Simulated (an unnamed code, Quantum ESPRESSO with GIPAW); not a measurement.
# KAlH4: from the crystal structure to its NMR spectrum

The task is to compute the NMR parameters of KAlH4 site by site.

Calculated with Quantum ESPRESSO with GIPAW 8.0dev (patched build); DFT, PBEsol, plane-wave PAW (pslibrary 1.0.0 recipes), scalar-relativistic, GIPAW; a patched development version of the program.

Report form: the programs' logs are mostly left out.

**1. The starting structure**

The structure is tetragonal, space group I4_1/a (No. 88). Conventional cell: a = 5.442 Å, b = 5.442 Å, c = 12.661 Å, α = 90.00°, β = 90.00°, γ = 90.00°. Nearest to K lie 8 H at 2.73 to 2.79 Å. Nearest to Al lie 4 H at 1.64 Å. H has 1 Al at 1.64 Å and 3 H at 2.67 to 2.73 Å and 2 K at 2.73 to 2.79 Å nearest. Farther neighbours are not listed.

The cell is an entry of the Crystallography Open Database; it need not be the form that is stable at ambient conditions.

This structure had its atoms relaxed beforehand (DFT, PBEsol-D3(BJ), plane-wave PAW, default files (PAW set soft_2), scalar-relativistic, the unnamed code), starting from the database entry, since shieldings follow bond lengths closely.

**2. Ground state**

First the ground state. The response equations take the occupied wavefunctions as exact, so conv_thr is set much tighter than for an energy. No empty states are asked for: the response is solved without them. The mesh has a spacing of 0.33 Å⁻¹ at most, and the FFT grid is set by hand so that the symmetry maps it on itself, as gipaw.x requires. The PAW files were made with ld1.x from the pslibrary 1.0.0 recipes, with GIPAW reconstruction switched on.

scf.in reads:

```
&control
  calculation = 'scf'
  prefix = 'x'
  outdir = './tmp/'
  pseudo_dir = './'
/
&system
  ibrav = 0
  nat = 12
  ntyp = 3
  ecutwfc = 55
  ecutrho = 330
  nbnd = 16
  nr1 = 96
  nr2 = 96
  nr3 = 96
/
&electrons
  conv_thr = 1.0d-10
  mixing_beta = 0.7
  electron_maxstep = 100
/
ATOMIC_SPECIES
  K 39.098 K.pbesol-spn-kjpaw_psl.1.0.0-gipaw.UPF
  Al 26.982 Al.pbesol-n-kjpaw_psl.1.0.0-gipaw.UPF
  H 1.008 H.pbesol-kjpaw_psl.1.0.0-gipaw.UPF
CELL_PARAMETERS angstrom
  -2.72100000 2.72100000 6.33050000
  2.72100000 -2.72100000 6.33050000
  2.72100000 2.72100000 -6.33050000
ATOMIC_POSITIONS crystal
  K 0.50000000 0.50000000 -0.00000000
  K 0.25000000 0.75000000 0.50000000
  Al 0.00000000 -0.00000000 0.00000000
  Al 0.75000000 0.25000000 0.50000000
  H 0.05378846 0.22621742 0.63448331
  H 0.16930515 0.30378846 0.32757104
  H 0.59173411 0.41930515 0.36551669
  H 0.97621742 0.84173411 0.67242896
  H 0.69621154 0.02378258 0.86551669
  H 0.58069485 0.94621154 0.17242896
  H 0.15826589 0.83069485 0.13448331
  H 0.77378258 0.40826589 0.82757104
K_POINTS automatic
  5 5 5 0 0 0
```

Started as:

```bash
mpirun -np 4 pw.x -nk 4 -in scf.in > scf.out
```

It converged in 10 cycles to an estimated accuracy of 4e-11 Ry, on 21 irreducible k-points.

**3. Magnetic response**

The job finds the current that a weak uniform field induces (applied as a long wave, q_gipaw) and the field that this current makes at each nucleus. On atoms with p or d valence electrons much of the paramagnetic part arises close to the nucleus, where the PAW partial waves rebuild the true states. pawproj makes the reconstruction use the PAW data sets' own projectors.

nmr.in reads:

```
&inputgipaw
  job = 'nmr'
  prefix = 'x'
  tmp_dir = './tmp/'
  restart_mode = 'from_scratch'
  verbosity = 'low'
  q_gipaw = 0.01
  spline_ps = .true.
  conv_threshold = 1.0d-11
  use_nmr_macroscopic_shape = .false.
  pawproj(1) = .true.
  pawproj(2) = .true.
  pawproj(3) = .true.
/
```

Started as:

```bash
mpirun -np 4 gipaw.x -in nmr.in > nmr.out
```

The f-sum rule is met to 0.0019 of 33.5 (0.006 %). Converged shieldings require that this miss be small, but a small miss does not prove them.

From the symmetric part of each tensor, with principal values σ11 ≤ σ22 ≤ σ33: σ_iso is their mean, the span is σ33 − σ11 and the skew 3(σ_iso − σ22)/span. (gipaw.x prints an anisotropy in another convention.)

| site | atom no. | atoms in cell | σ_iso (ppm) | span (ppm) | skew |
| --- | --- | --- | --- | --- | --- |
| K | 1 | 2 | 1188.8 | 6.7 | 1.00 |
| Al | 3 | 2 | 450.0 | 9.6 | 1.00 |
| H | 5 | 8 | 22.27 | 1.93 | -0.30 |

The macroscopic shape term is switched off. For a spherical sample the valence susceptibility of this run would add about 5 ppm to every site, a rough estimate, since the susceptibility converges slowly and lacks part of the PAW terms. Differences within the crystal don't depend on it, but shieldings of different compounds can't be compared to better than a few ppm without it.

An axis of order three or more runs through K and Al, so two principal values coincide and the skew is ±1. In this run the largest span is that of Al (site symmetry -4), with principal values 446.8, 446.8 and 456.4 ppm.

How the isotropic values are made up (ppm). The core part is that of the free atom's core; bare is the current of the smooth valence states; the last two are what the PAW spheres add to the diamagnetic and the paramagnetic current:

| site | core | bare | reconstruction, dia | reconstruction, para |
| --- | --- | --- | --- | --- |
| K | 1192.4 | 123.2 | -3.5 | -123.3 |
| Al | 765.9 | -9.5 | 2.5 | -308.8 |
| H | 0.0 | 21.3 | 1.0 | 0.0 |

**4. Quadrupolar couplings**

2H, 27Al and 39K have a quadrupole moment, which couples to the field gradient and broadens the lines. The gradient is a property of the ground-state density and needs no response; it is taken from a second code that counts the whole PAW charge. C_Q = eQV_zz/h, with Q = 0.00285783 barn for 2H, 0.1466 barn for 27Al, 0.0603 barn for 39K.

This step: DFT, PBEsol, plane-wave PAW, default files (PAW set soft_2), scalar-relativistic, field gradients (unnamed code), on the same atoms.

input.yaml reads:

```yaml
crystal:
  lattice:
    - [-2.721, 2.721, 6.3305]
    - [2.721, -2.721, 6.3305]
    - [2.721, 2.721, -6.3305]
  atoms:
    - { symbol: K, position: [0.5, 0.5, 0.0] }
    - { symbol: K, position: [0.25, 0.75, 0.5] }
    - { symbol: Al, position: [0.0, 0.0, 0.0] }
    - { symbol: Al, position: [0.75, 0.25, 0.5] }
    - { symbol: H, position: [0.0537884573, 0.2262174208, 0.6344833117] }
    - { symbol: H, position: [0.1693051456, 0.3037884573, 0.3275710364] }
    - { symbol: H, position: [0.5917341092, 0.4193051456, 0.3655166883] }
    - { symbol: H, position: [0.9762174208, 0.8417341092, 0.6724289636] }
    - { symbol: H, position: [0.6962115427, 0.0237825792, 0.8655166883] }
    - { symbol: H, position: [0.5806948544, 0.9462115427, 0.1724289636] }
    - { symbol: H, position: [0.1582658908, 0.8306948544, 0.1344833117] }
    - { symbol: H, position: [0.7737825792, 0.4082658908, 0.8275710364] }
kpoints:
  mp_grid: { grid: [5, 5, 5] }
scf:
  occupations: { method: fixed }
hamiltonian:
  xc: pbesol
output:
  forces: false
  stress: false
  efg: { quadrupole_moments_barn: { K: 0.0603, Al: 0.1466, H: 0.00285783 } }
  write_density: true
  write_potential: true
  elf: true
  volumetric_format: npy
```

Started as:

```bash
dft run input.yaml --threads 4 --pin off --max-ram 16384MiB --backend cpu --events-out ev --progress --plain --runs-dir out
```

Elapsed: 2.5 s, on 4 threads; peak memory 0.55 GiB.

The same from gipaw.x, job efg, which warns that it leaves out the neighbours' augmentation charge. V_zz in 10²¹ V/m²:

| site | unnamed code | gipaw.x | η_Q, first | η_Q, second |
| --- | --- | --- | --- | --- |
| K | -0.143 | -0.158 | 0.00 | 0.00 |
| Al | 0.534 | 0.530 | 0.00 | 0.00 |
| H | 0.906 | 0.857 | 0.10 | 0.06 |

Among gradients over 0.05 the ratio is farthest from one on K, by 11 %; the first column is used below.

Among nuclei of half-integer spin the second-order effect is largest for 39K on K (spin 3/2, C_Q -0.21 MHz): at 9.4 T it moves the centre of gravity of the MAS line by -3.1 ppm from δ_iso, and by a quarter of that at twice the field, by δ_Q = −(3/40)(C_Q/ν0)²(1 + η²/3)[I(I+1) − 3/4]/[I²(2I−1)²] × 10⁶ ppm with ν0 = 18.7 MHz.

**5. From shieldings to shifts**

Spectra are read against a reference compound, and shifts rise as shieldings fall. A slope other than one corrects for the functional's tendency to overstate or understate differences of shielding. For ¹H and ⁷Li, with little paramagnetic shielding, slope and scatter come mostly from geometry, vibration and the shape term.

Shifts follow from reference lines fitted to measured solids with this functional and these files. 1H: δ = (29.71 − σ) / 1.204, zero at TMS, fitted to 11 measured values, from Ca(BH4)2, Ca(OH)2, CsH2PO4, LiBH4, LiH, MgH2, NaH, NaOH and NH4H2PO4, with a scatter of 0.61 ppm r.m.s., with σ taken with the shape term of a sphere (5.1 ppm here). Kinds of site that fitted badly were split off after the misses were seen, so the scatter is that of the points kept.

Covalently bonded atoms count as neighbours within 1.18 times the sum of their radii. Otherwise a cation's neighbours lie within 1.2 times its shortest bond (1.3 for large cations, each anion's radius taken off where they differ), and an anion's are the cations that count it.

| site | atom no. | atoms in cell | surroundings | bonds (Å) | δ_iso (ppm) | C_Q (MHz) | η_Q |
| --- | --- | --- | --- | --- | --- | --- | --- |
| K | 1 | 2 | KH8 | 2.73 to 2.79 | - | -0.21 | 0.00 |
| Al | 3 | 2 | AlH4 | 1.645 | - | 1.89 | 0.00 |
| H | 5 | 8 | bound to Al | 1.645 | 1.95 | 0.063 | 0.10 |

Simulated spectrum, 1H MAS at 30 kHz, 11.7 T (498.2 MHz), lines broadened by 0.5 ppm; rigid lattice, with dipolar and J couplings left out: a single narrow line at 1.95 ppm.

**6. Results**

```yaml
1h_shift: 1.95 ppm
2h_size_of_c_q: 0.063 MHz
27al_shielding_without_shape_term: 450.0 ppm
27al_size_of_c_q: 1.89 MHz
39k_shielding_without_shape_term: 1188.8 ppm
39k_size_of_c_q: 0.21 MHz
```

1H has one site (bound to Al), with isotropic shift 1.95 ppm. No sound run at another cutoff or mesh is at hand, so convergence rests on the f-sum rule and on experience with these files. Hydrogen's values are less sure: spans of ¹H carry errors of some ppm on PAW files, the bulk susceptibility matters on its narrow scale, and it is treated as a fixed classical nucleus at 0 K. This build of gipaw.x prints that it is not audited and that its numbers are no references by themselves. It also reports spline_ps as false although the input sets it; why was not traced. 1 further run of this session failed or came with warnings and is not shown (1 stopped by an error).

[Logs are printed without paths, hosts, clocks, repeated set-up lines and the standing remarks that a program may print on its own settings, such as how far it seeks lower states.]

[Hosts, paths, dates, database ids (printed as entryN), source tags and the programs' standing remarks are cut or masked in the printed files.]

[Where no reference line passes its bar on scatter, no shift is given, so a measured shift of this compound may stand uncompared.]
